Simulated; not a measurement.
**Angle-resolved view of four-layer GeS**

Aim: the bands that angle-resolved photoemission would see on four-layer GeS, and the vacuum level.

Main program and level: unnamed code; DFT, LDA, plane-wave PAW, default files, scalar-relativistic.

## Step 1: Starting point

The cell holds 16 atoms: 8 Ge and 8 S. Cell: a = 3.862 Å, b = 3.868 Å, c = 34.057 Å, α = 90.0°, β = 90.0°, γ = 90.0°. It derives from GeS. How the cell was made: sheets cut from a layered crystal; 4 sheets. Regions: L1, 2 atoms (1 S and 1 Ge); L2, 2 atoms (1 Ge and 1 S); L3, 2 atoms (1 S and 1 Ge); mid, 4 atoms (2 S and 2 Ge); rest, 6 atoms (3 S and 3 Ge). Vacuum lies along c.

Coordinates:

```cif
data_structure
_symmetry_space_group_name_H-M 'P 1'
_symmetry_Int_Tables_number 1
_cell_length_a 3.8618
_cell_length_b 3.8682
_cell_length_c 34.0573
_cell_angle_alpha 90.000
_cell_angle_beta 90.000
_cell_angle_gamma 90.000
_cell_volume 508.75
loop_
_atom_site_label
_atom_site_type_symbol
_atom_site_fract_x
_atom_site_fract_y
_atom_site_fract_z
_atom_site_occupancy
Ge1 Ge 0.75000 0.00000 0.75766 1
S2 S 0.25000 0.50000 0.75553 1
S3 S 0.75000 0.00000 0.68937 1
Ge4 Ge 0.25000 0.50000 0.68693 1
Ge5 Ge 0.75000 0.50000 0.61021 1
S6 S 0.25000 0.00000 0.60670 1
S7 S 0.75000 0.50000 0.54162 1
Ge8 Ge 0.25000 0.00000 0.53812 1
Ge9 Ge 0.75000 0.00000 0.46188 1
S10 S 0.25000 0.50000 0.45838 1
S11 S 0.75000 0.00000 0.39330 1
Ge12 Ge 0.25000 0.50000 0.38979 1
Ge13 Ge 0.75000 0.50000 0.31307 1
S14 S 0.25000 0.00000 0.31063 1
S15 S 0.75000 0.50000 0.24447 1
Ge16 Ge 0.25000 0.00000 0.24234 1
```

## Step 2: Layer-resolved bands, DOS and potential

This is the main run. States are solved along the surface zone's path and weighed by where they lie along the normal, since photoemission sees the top layers.

Contents of input.yaml:

```yaml
crystal:
  lattice:
    - [3.86175071, 0.0, 0.0]
    - [0.0, 3.868237908, 0.0]
    - [0.0, 0.0, 34.0573463827]
  atoms:
    - { symbol: Ge, position: [0.75, 0.0, 0.7576579422] }
    - { symbol: S, position: [0.25, 0.5, 0.7555337275] }
    - { symbol: S, position: [0.75, 0.0, 0.6893704108] }
    - { symbol: Ge, position: [0.25, 0.5, 0.6869283641] }
    - { symbol: Ge, position: [0.75, 0.5, 0.610208759] }
    - { symbol: S, position: [0.25, 0.0, 0.6067013949] }
    - { symbol: S, position: [0.75, 0.5, 0.5416201052] }
    - { symbol: Ge, position: [0.25, 0.0, 0.5381177312] }
    - { symbol: Ge, position: [0.75, 0.0, 0.4618822688] }
    - { symbol: S, position: [0.25, 0.5, 0.4583798948] }
    - { symbol: S, position: [0.75, 0.0, 0.3932986051] }
    - { symbol: Ge, position: [0.25, 0.5, 0.389791241] }
    - { symbol: Ge, position: [0.75, 0.5, 0.3130716359] }
    - { symbol: S, position: [0.25, 0.0, 0.3106295892] }
    - { symbol: S, position: [0.75, 0.5, 0.2444662725] }
    - { symbol: Ge, position: [0.25, 0.0, 0.2423420578] }
kpoints:
  mp_grid: { grid: [8, 8, 1] }
scf:
  occupations: { method: fermi_dirac, width: 0.02 }
  n_extra_bands: 17
hamiltonian:
  xc: lda
  pseudopotentials: { kind: paw }
output:
  forces: true
  write_potential: true
  volumetric_format: []
  dos:
    projected: true
    de: 0.05
    e_range: [-30, 12]
    method: { smearing: { sigma: 0.12, scheme: gaussian } }
  eigenstates:
    kpoints:
      - [0.5, 0.0, 0.0]
      - [0.45, 0.0, 0.0]
      - [0.4, 0.0, 0.0]
      - [0.35, 0.0, 0.0]
      - [0.3, 0.0, 0.0]
      - [0.25, 0.0, 0.0]
      # [... 28 more points ...]
      - [0.5, 0.125, 0.0]
      - [0.5, 0.0625, 0.0]
    e_range: [-8.0, 6.0]
    unfold:
      supercell_matrix: [[1, 0, 0], [0, 1, 0], [0, 0, 1]]
      layers:
        axis: 3
        edges: [0.124893, 0.351431, 0.39091, 0.60909, 0.648568, 0.875105]
```

Started as:

```
> dft run input.yaml --threads 8 --pin off --max-ram 20480MiB --backend cpu --events-out ev --progress --plain --runs-dir out
```

Numbers of over 12 decimals in the logs are rounded to 6 here.

The program printed:

```text
scf.n_extra_bands = 17 over 80 filled bands (N_el = 160.0): the run solves 97 bands
Engine: dft, aarch64-unknown-linux-gnu
Pseudopotentials: kind: paw
Pseudopotential: Ge, paw, valence charge 14, recommended cutoff 420 eV (normal), Ge.paw
Pseudopotential: S, paw, valence charge 6, recommended cutoff 420 eV (normal), S.paw
Functional definition: SPW92
  exchange = slater_x
  correlation = pw_c
Crystal: 16 atoms, lattice volume = 508.754 Å³
Basis set: ecut = 420 eV, 10049 PW (Γ)
Bands: 97, of which v1, the nominal top of the filled ones, is band 80 counted from 1 (79 counted from 0)
Symmetry: 8 space group operations
Space group: Pmma (ITA 51), of the structure as read, at distance tolerance 8.0e-5 Å
k-points: 25 of 64
Non-local potential: Ge, projectors of the file, l = 0: 2, l = 1: 2, l = 2: 3, l = 3: 1
Non-local potential: S, projectors of the file, l = 0: 2, l = 1: 2, l = 2: 2
PAW form: soft (Blöchl's): semilocal exchange-correlation on the pseudo side does not see the compensation charge
PAW frozen core: Ge, regenerated for the run's functional, and the local potential with it (the file was generated under x = pbe(κ = 0.804, μ = 0.219515), c = pbe(β = 0.066725))
PAW frozen core: S, regenerated for the run's functional, and the local potential with it (the file was generated under x = pbe(κ = 0.804, μ = 0.219515), c = pbe(β = 0.066725))
PAW one-centre angular grid: Ge, 590 points (default); XC on 64 Gauss nodes
PAW one-centre angular grid: S, 110 points (default); XC on 64 Gauss nodes
Initial density: superposition of atomic densities (neutral atoms: chi_scale 0, normalization atom), corrected by the library's trained network
Initial wavefunctions: pseudopotential atomic-orbital guess
Functional: x = slater, c = lda
SCF iter   1: F=—  HF=-40685.750869 eV  |F-HF|=—  |Δ(HF+E_count)|=         —  Δρ=4.44e-3  dr2=1.84e-1  ethr=1.77e-3  ⟨swp⟩=7.3  Hψ=9725  notcnv=0  defer=28
preconditioner: auto → Resta (q_TF=auto, 2.250 Å⁻¹)  ε∞=2.3  [insulator: Δε(μ)=0.870 eV  Ē_g=18.293 eV  σ=0.020 eV  W_gap=1.00  n_scr=92 (ndim 8)  ℏωp=20.8 eV  f_vac=0.387  D(μ)=0.00/eV (n_scr^D=0)  ε∞_Penn≈2.3  vacuum switching on, ρ_ref=2.4e-2 e/Å³]
SCF iter   2: F=—  HF=-40685.716103 eV  |F-HF|=—  |Δ(HF+E_count)|=   3.48e-2  Δρ=2.32e-3  dr2=1.56e-1  ethr=1.15e-4  ⟨swp⟩=3.0  Hψ=3546  notcnv=0  defer=255
SCF iter   3: F=—  HF=-40685.714981 eV  |F-HF|=—  |Δ(HF+E_count)|=   1.12e-3  Δρ=1.68e-3  dr2=1.64e-1  ethr=9.74e-5  ⟨swp⟩=3.6  Hψ=3117  notcnv=0  defer=256
SCF iter   4: F=—  HF=-40685.701407 eV  |F-HF|=—  |Δ(HF+E_count)|=   1.36e-2  Δρ=6.64e-4  dr2=1.87e-3  ethr=9.74e-5  ⟨swp⟩=2.1  Hψ=2856  notcnv=0  defer=253
SCF iter   5: F=—  HF=-40685.701390 eV  |F-HF|=—  |Δ(HF+E_count)|=   1.72e-5  Δρ=2.43e-4  dr2=1.37e-3  ethr=1.17e-6  ⟨swp⟩=2.2  Hψ=3248  notcnv=0  defer=254
SCF iter   6: F=—  HF=-40685.701280 eV  |F-HF|=—  |Δ(HF+E_count)|=   1.10e-4  Δρ=9.45e-5  dr2=1.57e-4  ethr=8.57e-7  ⟨swp⟩=2.0  Hψ=2672  notcnv=0  defer=254
SCF iter   7: F=—  HF=-40685.701277 eV  |F-HF|=—  |Δ(HF+E_count)|=   2.65e-6  Δρ=4.18e-5  dr2=9.82e-6  ethr=9.81e-8  ⟨swp⟩=2.0  Hψ=2692  notcnv=0  defer=254
SCF iter   8: F=—  HF=-40685.700867 eV  |F-HF|=—  |Δ(HF+E_count)|=   4.10e-4  Δρ=9.27e-6  dr2=6.81e-7  ethr=6.14e-9  ⟨swp⟩=2.1  Hψ=3025  notcnv=0  defer=254
SCF iter   9: F=-40685.700867 eV  HF=-40685.700867 eV  |F-HF|=4.07e-10  |Δ(HF+E_count)|=   1.06e-7  Δρ=2.32e-6  dr2=2.46e-8  ethr=6.25e-11  ⟨swp⟩=16.2  Hψ=21579  notcnv=0
SCF 1 converged in 9 iterations: F = -40685.700867 eV  dr2 = 2.46e-8
  greatest PAW one-centre occupation: 0.999 electrons in one spin orbital (limit 2), on the Ge atom at site 15 (counted from 0), in its partial waves of l = 2
NSCF: frozen V_eff on 36 k-points
WARN: The output density's exchange-correlation potential varies sharply where the density is thin. Do not read a vacuum level from v_tot or v_xc, or from such a field of the output density. On a cell that repeats whose density bears no net charge and no dipole along the vacuum's axis use v_es (v_loc + v_h of the components); under efield.dipole_correction with no amplitude use v_es + v_field, which holds any externa [...]
SCF converged after 9 iterations
Free energy (F): -40685.700867 eV
Harris-Foulkes:  -40685.700867 eV  (|F-HF|=4.07e-10)
Internal energy: -40685.700867 eV  (E = F + TS)
E sigma→0 (E₀):  -40685.700867 eV
Fermi energy:    3.521451 eV
--- Per-component energies (eV) ---
  E_band       = -1945.414910
  E_kinetic    = 1736.556591
  E_local      = -169140.824618  (includes V_loc(G=0)·N_el)
  E_nonlocal   = 3571.367736
  E_hartree    = 82803.921459
  E_xc         = -1371.636083
  E_vxc        = -1221.373201  (∫ρ·V_xc dr)
  E_paw        = -20037.140611  (= ΣΔE_a)
  E_vpaw       = -2498.958401  (= ΣTr[D̂ρ^β])
  E_aug_tail   = 0.002569  (compensation charges beyond the density's cutoff)
  E_ewald      = 61735.559900
  E_core_change = 16.492190  (= ΣΔE_core)
  E_smearing   = -0.000000  (= −TS)
  E_closure    = -0.000000  (closes the sum)
  Σ components = -40685.700867   (vs F -40685.700867, Δ=0.00e0)
--- Forces (eV/Å), atoms counted from 1 ---
  atom   1  Ge     0.00000000     0.00000000     0.04328192
  atom   2  S      0.00000000     0.00000000     0.09020507
  atom   3  S      0.00000000     0.00000000     0.04841858
  atom   4  Ge     0.00000000     0.00000000     0.04977024
  atom   5  Ge     0.00000000     0.00000000     0.00750967
  atom   6  S      0.00000000     0.00000000     0.00528457
  atom   7  S      0.00000000     0.00000000     0.00202810
  atom   8  Ge     0.00000000     0.00000000     0.00256722
  atom   9  Ge     0.00000000     0.00000000    -0.00256722
  atom  10  S      0.00000000     0.00000000    -0.00202810
  atom  11  S      0.00000000     0.00000000    -0.00528457
  atom  12  Ge     0.00000000     0.00000000    -0.00750967
  atom  13  Ge     0.00000000     0.00000000    -0.04977024
  atom  14  S      0.00000000     0.00000000    -0.04841858
  atom  15  S      0.00000000     0.00000000    -0.09020507
  atom  16  Ge     0.00000000     0.00000000    -0.04328192
  max |Σ_I F_I| component: 0.00e0 eV/Å
--- Band table (eV; the first three rows and the last of 25) ---
  k-point 0: bands = [... 76 lower, 2.2684, 2.2923, 2.4139, 2.4249, 4.0953, 5.0463, 6.3270, 6.4202, ... 13 higher]
  k-point 1: bands = [... 76 lower, 2.2050, 2.3042, 2.3815, 2.3986, 4.1484, 5.1035, 6.0986, 6.2698, ... 13 higher]
  k-point 2: bands = [... 76 lower, 2.3763, 2.3897, 2.5254, 2.5366, 4.4441, 4.8463, 5.0994, 5.1131, ... 13 higher]
  k-point 24: bands = [... 76 lower, 1.1440, 1.1440, 1.1563, 1.1563, 6.3359, 6.3359, 6.3745, 6.3745, ... 13 higher]
```

Elapsed: 26 s, on 8 threads of Arm Neoverse V2, shared host; peak memory 2.9 GiB; 3.3 min of CPU time.

This step gave:

* free energy: -40685.7009 eV
* Fermi energy: 3.521 eV
* symmetry operations: 8
* gap on the k-mesh: 0.8954 eV
* zero of energy: valence-band maximum
* share of occupied states in no projected shell: 0.0039 of the occupied states in the window
* ionisation potential, upper face: 4.831 eV
* upper vacuum level less the lowest empty level (Kohn–Sham affinity): 4.067 eV
* ionisation potential, lower face: 4.831 eV
* gap on the path: 0.764 eV

A(k,E), total over k along the path and E. Zero: valence-band maximum.

Ten even steps from '_' (0.1 eV⁻¹) to '@' (10.7 eV⁻¹), each cell a mean:
```
::==++++--**++::..______..++====++**==++++::**==--..__________::--==::++::
@@##**++**++--............::##==++**%%++::==++::________________::++::++@@
@@@@****++--..____________..--##==**####++##..____________________--##++@@
****##==--....................--******==**..________________________==##**
..::::::..____________________..::------::__________________________..::..
......::..____________________..::........____________________________....
::--====--::................::======::--::..________________________..::::
**++--::--==++==============++--::==%%%%**==..____________________::++%%**
++++========++==::::::::--++++++++++----====++::..____________..::==++--++
----++****++++**++==--==****++++++==--::::====++====--::::::--======--::--
@@%%**======--==++******++------==##@@##====++======++**##**++====++--++@@
####**++----------==++==------==******##**==++++====----------==++==++%%##
::--++****++--::::::::..::--++****==--==##++==++++--........::++==++++++::
--::--==****##**====--==++####++--::::--++++==++++++--::..::==++++--**----
::::::..::--++**##########++--..::::::::--**==::--++++++++++++==..====::::
..............::--==++==::..........::::::--##--..::==++**++::..--##::::..
____............::::::::..........__________::##==............::%%..______
________........::======........______________::##++::......--%%::________
____________::--==--::--++::____________________..**##++==**%%::__________
__________..----....__..::--..____________________..==##%%**::____________
________..::::____________..::..____________________..::::..______________
______..::::________..______::::..______________..::======--..____________
```
Columns: k along the path (Å⁻¹) from 0 to 3.25 (not evenly spaced); rows upwards: E (eV) from -7.26 to 2.70.

A(k,E), top over k along the path and E. Zero: valence-band maximum.

Values in eV⁻¹, 12 rows by 16 columns, each cell a mean:
```
1.57 1.50 1.54 0.55 0.38 0.68 1.52 1.73 1.42 1.26 0.54 0.18 0.13 0.34 1.03 1.35
2.31 1.63 0.74 0.35 0.33 0.35 1.18 1.83 1.84 0.92 0.10 0.06 0.06 0.08 0.81 2.07
0.56 0.57 0.22 0.21 0.25 0.23 0.31 0.77 0.70 0.19 0.07 0.05 0.05 0.06 0.19 0.56
0.94 1.01 0.63 0.42 0.47 0.44 0.82 1.06 1.01 0.30 0.09 0.07 0.07 0.08 0.28 0.84
1.35 1.13 1.46 1.13 0.84 1.24 1.43 1.27 1.32 1.25 0.39 0.19 0.16 0.28 1.09 1.45
1.72 1.42 1.25 1.55 1.56 1.47 1.17 1.54 1.31 1.18 1.35 1.33 1.38 1.33 1.24 1.38
1.61 1.65 0.96 0.71 0.88 0.71 1.24 1.65 1.78 1.47 1.47 0.90 0.78 1.26 1.52 1.78
0.83 1.02 1.73 1.75 1.53 1.83 1.46 0.85 1.03 1.35 1.20 1.30 1.05 1.35 1.23 0.99
0.35 0.43 0.54 0.96 1.33 0.86 0.49 0.38 0.39 1.12 0.84 0.87 1.16 0.68 1.17 0.38
0.08 0.18 0.32 0.71 1.00 0.61 0.26 0.11 0.07 0.19 1.29 0.83 0.46 1.32 0.32 0.07
0.04 0.08 0.52 0.72 0.41 0.76 0.27 0.05 0.04 0.06 0.27 1.37 1.76 0.58 0.07 0.04
0.03 0.36 0.54 0.14 0.19 0.18 0.60 0.10 0.02 0.04 0.24 0.80 1.01 0.28 0.03 0.02
```
Columns: k along the path (Å⁻¹) from 0 to 3.25 (not evenly spaced); rows upwards: E (eV) from -7.26 to 2.70.

A(k,E), middle over k along the path and E. Zero: valence-band maximum.

Ten even steps from '_' (0.03 eV⁻¹) to '@' (4.25 eV⁻¹), each cell a mean:
```
::==--==--++==::________..++----==++====++::++==--::..______..::--==::--::
%%++++==++++--..________..::**--++++**==::==**::________________::++..==%%
##%%++**++--..______________--##==++++**++##..____________________--**++##
****##==--....................==**++**--++::________________________++##**
..::..::..____________________..------==::__________________________..::..
..........____________________..::........____________________________....
::::==----::..____________....--====::::::..________________________....::
++++--::::--==--------------==--::==%%%%++==..____________________::==##++
++======--====--::::::::--==++==++++==--==--++--..____________..--======++
----++**++++++**++==--==++++++++++==--::::==--======--::::::======--==::--
@@@@**++==------++++==++==------++##%%##++====------==****++==----++--++@@
####**++==--------==++++------++******##++--====------::::------++--==####
::--++++++++--::::::::..::--++++++--::==**======--::....__..::==--==++++::
::::--==******++==------++****++--::::::==++==++==--::......--==++--++::::
::::::..::--++**##********++--::..::::::--++--::==++========++==..--==::::
::............::--++++++--..........::::::==##--..::==****++--..::%%--::::
____..............::::::..........________..--##--............::%%::______
________........::--==--........______________::##++::......--%%::________
____________::--==--::--==::____________________::####++==**%%--__________
__________..::::..____..::::..____________________..==##%%**::____________
________..::::____________..::..____________________....::..______________
______....::________..______::....______________..------::....____________
```
Columns: k along the path (Å⁻¹) from 0 to 3.25 (not evenly spaced); rows upwards: E (eV) from -7.26 to 2.70.

Peaks of A(k,E) at the labelled points: for each region the eleven nearest the zero at most, each over 6 % of that point's highest, and the highest may be left out; weight and spread sum the levels within three half widths or 0.3 eV, so near peaks share levels. Peaks of the spectral function, the first 40 of 74 rows:

```csv
point,weight on,E (eV),A (1/eV),weight near the peak,rms spread of levels (eV)
X,total,-4.12,3.766,2,0
X,total,-3.5,4.128,2,0
X,total,-2.16,13.21,12,0.224
X,total,-0.92,8.038,8,0.207
X,total,1.54,10.59,16,0.344
X,total,1.94,11.76,12,0.233
X,top,-4.12,0.642,0.294,0
X,top,-3.5,1.285,0.673,0
X,top,-2.66,1.707,1.906,0.229
X,top,-2.12,3.274,3.031,0.249
X,top,-0.68,2.163,1.99,0.187
X,top,1.56,3.055,4.034,0.295
X,top,1.9,3.409,3.728,0.246
X,middle,-4.14,1.782,1.008,0
X,middle,-3.5,1.115,0.455,0
X,middle,-2.18,5.365,4.712,0.193
X,middle,-1,3.226,3.001,0.214
X,middle,1.36,3.604,3.943,0.286
X,middle,2.06,4.094,3.707,0.233
Γ,total,-5.34,5.817,5,0.243
Γ,total,-4.08,8.354,10,0.289
Γ,total,-3.9,8.311,9,0.237
Γ,total,-1.92,6.709,8,0.282
Γ,total,-0.74,6.148,4,0.07
Γ,total,1.02,1.948,1,0
Γ,total,1.96,2.021,1,0
Γ,top,-5.38,1.404,1.158,0.226
Γ,top,-3.9,2.436,2.328,0.215
Γ,top,-2.22,1.919,2.192,0.257
Γ,top,-1.96,1.926,2.192,0.257
Γ,top,-0.66,1.654,0.992,0.035
Γ,top,1.02,0.486,0.244,0
Γ,top,1.96,0.706,0.378,0
Γ,middle,-5.32,2.141,1.854,0.255
Γ,middle,-4.18,3.387,3.491,0.251
Γ,middle,-3.78,2.857,3.497,0.248
Γ,middle,-2.48,2.83,2.342,0.215
Γ,middle,-1.76,2.432,1.971,0.212
Γ,middle,-0.8,2.259,1.314,0.027
Γ,middle,1.02,0.723,0.382,0
```

[end of part 1 of 2]

[Logs are printed without paths, hosts, clocks, repeated set-up lines and the standing remarks that a program may print on its own settings, such as how far it seeks lower states.]

[Hosts, paths, dates, database ids (printed as entryN), source tags and the programs' standing remarks are cut or masked in the printed files.]

[Maps of the electrostatic potential energy from the program leave out the sawtooth potential of an applied field or a dipole correction, so their vacuum need not be flat; work functions include it.]
